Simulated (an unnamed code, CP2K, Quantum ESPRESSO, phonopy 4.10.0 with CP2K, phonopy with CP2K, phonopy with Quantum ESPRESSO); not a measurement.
# MnS (Browneite): what a setting does to phonons from forces, part 2 of 2

Aim: how the phonons of MnS (Browneite) from displaced cells move with one setting.

Quantum ESPRESSO 7.5; DFT LDA, scalar-relativistic, plane waves, JTH PAW pseudopotentials (first level; the others are named where they enter).

So far, highest optical zone-centre mode (no LO-TO term) (cm⁻¹): step 5 (from forces to phonons, Quantum ESPRESSO LDA (own cell)) 464; step 10 (force constants by phonopy, shift 0.001 Å, LDA, phonopy 4.10.0 with CP2K) 469; step 13 (force constants by phonopy, shift 0.005 Å, LDA, phonopy 4.10.0 with CP2K) 469; step 16 (from forces to phonons, shift 0.05 Å, LDA, phonopy 4.10.0 with CP2K) 469; step 19 (from forces to phonons, shift 0.1 Å, LDA, phonopy 4.10.0 with CP2K) 471.

## Step 21: Forces on displaced atoms, shift 0.2 Å

forces.py

```python
import os
import numpy as np
from ase.io import read, write
from ase.units import Rydberg
from ase.calculators.cp2k import CP2K
from glob import glob

INP = '''&FORCE_EVAL
 &DFT
  &XC
   &XC_FUNCTIONAL PADE
   &END
  &END
  &MGRID
   REL_CUTOFF 60
  &END
  &QS
   EPS_DEFAULT 1E-12
  &END
  &KPOINTS
   SCHEME MONKHORST-PACK 14 14 14
   GAMMA_CENTERED T
  &END
  &SCF
   EPS_SCF 2E-8
   SCF_GUESS ATOMIC
   ADDED_MOS 8
   &DIAGONALIZATION
   &END
   &MIXING
    METHOD BROYDEN_MIXING
    ALPHA 0.2
    NBUFFER 10
   &END
   &SMEAR
    METHOD FERMI_DIRAC
    ELECTRONIC_TEMPERATURE 1160
   &END
  &END
 &END
&END'''

def calculator(label):
    return CP2K(command='mpirun -n 4 cp2k.psmp -s', label=label, xc=None, basis_set='DZVP-MOLOPT-SR-GTH', basis_set_file='BASIS_MOLOPT',
                potential_file='GTH_POTENTIALS', pseudo_potential='GTH-PADE', cutoff=1200 * Rydberg, max_scf=200,
                stress_tensor=False, print_level='MEDIUM', inp=INP)

forces = []
for name in sorted(glob('POSCAR-*')):
    atoms = read(name, format='vasp')
    atoms.calc = calculator(name.replace('POSCAR', 'disp'))
    forces.append(atoms.get_forces())
    print(name, 'energy', round(atoms.get_potential_energy(), 6), 'eV  largest force', round(float(abs(forces[-1]).max()), 5), 'eV/A', flush=True)
    atoms.calc.close()
np.save('forces.npy', np.array(forces))
```

POSCAR

```
Mn S 
 1.0000000000000000
    -2.4388190999999995    0.0000000000000000    2.4388190999999995
     0.0000000000000000    2.4388190999999999    2.4388190999999995
    -2.4388190999999995    2.4388190999999999    0.0000000000000000
 Mn  S  
   1   1
Direct
 -0.0000000000000000  0.0000000000000000 -0.0000000000000000
  0.2500000000000000  0.2500000000000000  0.2500000000000000
```

displace.py

```python
import phonopy
from phonopy.interface.calculator import read_crystal_structure, write_supercells_with_displacements

cell, info = read_crystal_structure('POSCAR', interface_mode='vasp')
ph = phonopy.Phonopy(cell, supercell_matrix=[1, 1, 1], primitive_matrix='P')
ph.generate_displacements(distance=0.2)
write_supercells_with_displacements('vasp', ph.supercell, ph.supercells_with_displacements)
ph.save('phonopy_disp.yaml')
print(len(ph.supercells_with_displacements), 'displaced supercells of', len(ph.supercell), 'atoms')
```

On the command line:

```
$ python displace.py
$ python forces.py
```

The largest force component is 2.4 eV/Å.

## Step 22: Force constants by phonopy, shift 0.2 Å

phonons.py

```python
import numpy as np
import phonopy

ph = phonopy.load('phonopy_disp.yaml', produce_fc=False, is_nac=False)
f = np.load('forces.npy')
ph.forces = f - f.mean(axis=1, keepdims=True)
ph.produce_force_constants()
ph.symmetrize_force_constants()
ph.run_qpoints([[0, 0, 0]])
print('THz', np.round(ph.qpoints.frequencies[0], 3))
ph.set_irreps([0, 0, 0], degeneracy_tolerance=0.05)
ph.show_irreps()
```

On the command line:

```
$ python phonons.py
```

The highest optical mode goes from 464 cm⁻¹ in the first run to 480 cm⁻¹ in the same cell.

## Step 23: The two compared: Quantum ESPRESSO LDA JTH PAW 50 (own cell) and CP2K LDA DZVP-MOLOPT-SR-GTH 1200, shift 0.2 A

Worked out from the results:

```
root-mean-square difference : 16.81 cm⁻¹
largest difference          : 16.81 cm⁻¹
```

Optical modes, paired by symmetry label. Frequencies side by side, by row:

| q (reciprocal lattice) | mode | Quantum ESPRESSO LDA JTH PAW 50 (own cell) (cm⁻¹) | CP2K LDA DZVP-MOLOPT-SR-GTH 1200, shift 0.2 A (cm⁻¹) |
| --- | --- | --- | --- |
| 0 0 0 | 4 | 463.7 | 480.5 |
| 0 0 0 | 5 | 463.7 | 480.5 |
| 0 0 0 | 6 | 463.7 | 480.5 |

The largest difference on the solved modes is 16.8 cm⁻¹, 3.6 % of the first level's highest frequency, on a mode that goes from 464 to 480 cm⁻¹.

## Step 24: All levels side by side

Results are set side by side.

Optical modes at the zone centre, no LO-TO term. Levels:

| level | volume (Å³/atom) | highest (cm⁻¹) | median (cm⁻¹) | lowest optical (cm⁻¹) | imaginary modes |
| --- | --- | --- | --- | --- | --- |
| Quantum ESPRESSO LDA JTH PAW 50 (own cell) | 14.51 | 463.7 | 463.7 | 463.7 | 0 |
| CP2K LDA DZVP-MOLOPT-SR-GTH 1200, shift 0.02 A | 14.51 | 469 | 469 | 469 | 0 |
| CP2K LDA DZVP-MOLOPT-SR-GTH 1200, shift 0.001 A | 14.51 | 469.1 | 469.1 | 469.1 | 0 |
| CP2K LDA DZVP-MOLOPT-SR-GTH 1200, shift 0.005 A | 14.51 | 469.1 | 469.1 | 469.1 | 0 |
| CP2K LDA DZVP-MOLOPT-SR-GTH 1200, shift 0.05 A | 14.51 | 469.3 | 469.3 | 469.3 | 0 |
| CP2K LDA DZVP-MOLOPT-SR-GTH 1200, shift 0.1 A | 14.51 | 470.8 | 470.8 | 470.8 | 0 |
| CP2K LDA DZVP-MOLOPT-SR-GTH 1200, shift 0.2 A | 14.51 | 480.5 | 480.5 | 480.5 | 0 |

The highest mode spans 463.7 to 480.5 cm⁻¹ over the rows.

## Step 25: Outcome

```yaml
space_group_after_relaxation: F-43m
highest_and_lowest_optical_mode_quantum_espresso_lda_jth_paw_50_own_cell: 464 and 464 cm⁻¹
highest_and_lowest_optical_mode_cp2k_lda_dzvp_molopt_sr_gth_1200_shift_0p02_a: 469 and 469 cm⁻¹
highest_and_lowest_optical_mode_cp2k_lda_dzvp_molopt_sr_gth_1200_shift_0p001_a: 469 and 469 cm⁻¹
highest_and_lowest_optical_mode_cp2k_lda_dzvp_molopt_sr_gth_1200_shift_0p005_a: 469 and 469 cm⁻¹
highest_and_lowest_optical_mode_cp2k_lda_dzvp_molopt_sr_gth_1200_shift_0p05_a: 469 and 469 cm⁻¹
highest_and_lowest_optical_mode_cp2k_lda_dzvp_molopt_sr_gth_1200_shift_0p1_a: 471 and 471 cm⁻¹
highest_and_lowest_optical_mode_cp2k_lda_dzvp_molopt_sr_gth_1200_shift_0p2_a: 480 and 480 cm⁻¹
highest_optical_zone_centre_mode_no_lo_to_term_first_level: 463.7 cm⁻¹
```

In words: Beside shift 0.02 A, shift 0.001 A, shift 0.005 A, shift 0.05 A and shift 0.1 A hold all modes within the tolerance of 5 cm⁻¹, while shift 0.2 A moves one by 11.5 cm⁻¹. Against the plane-wave reference shift 0.02 A misses by 1.1 % of its highest frequency (root mean square), an offset that the series doesn't resolve (program, basis, potentials). With Quantum ESPRESSO LDA the optical modes of MnS (Browneite) at the zone centre lie at 464 cm⁻¹, so it is stable at Γ. No row of the table has an imaginary mode at the zone centre; other wavevectors were not solved. All members share one cell. Only the limit of small shifts gives harmonic frequencies; anharmonic terms grow as the square of the shift, soonest in soft modes. Linewidths and thermal expansion are left out. In a metal the frequencies hang on the k mesh and the smearing, most of all near Kohn anomalies. The runs are without spin polarisation, although the cell has an odd electron count or an open d or f shell, so a magnetic state was not tested. The unnamed code's run uses PAW files made for PBE under another functional. The electrons are smeared by 0.0999611 eV in the forces, which acts like an electron temperature; in a metal or semimetal, modes can move by several per cent with it and with the k mesh.

[Host names and launcher messages were left out of these logs when they were recorded.]

[Logs are printed without paths, hosts, clocks, repeated set-up lines and the standing remarks that a program may print on its own settings, such as how far it seeks lower states.]

[Hosts, paths, dates, database ids (printed as entryN), source tags and the programs' standing remarks are cut or masked in the printed files.]
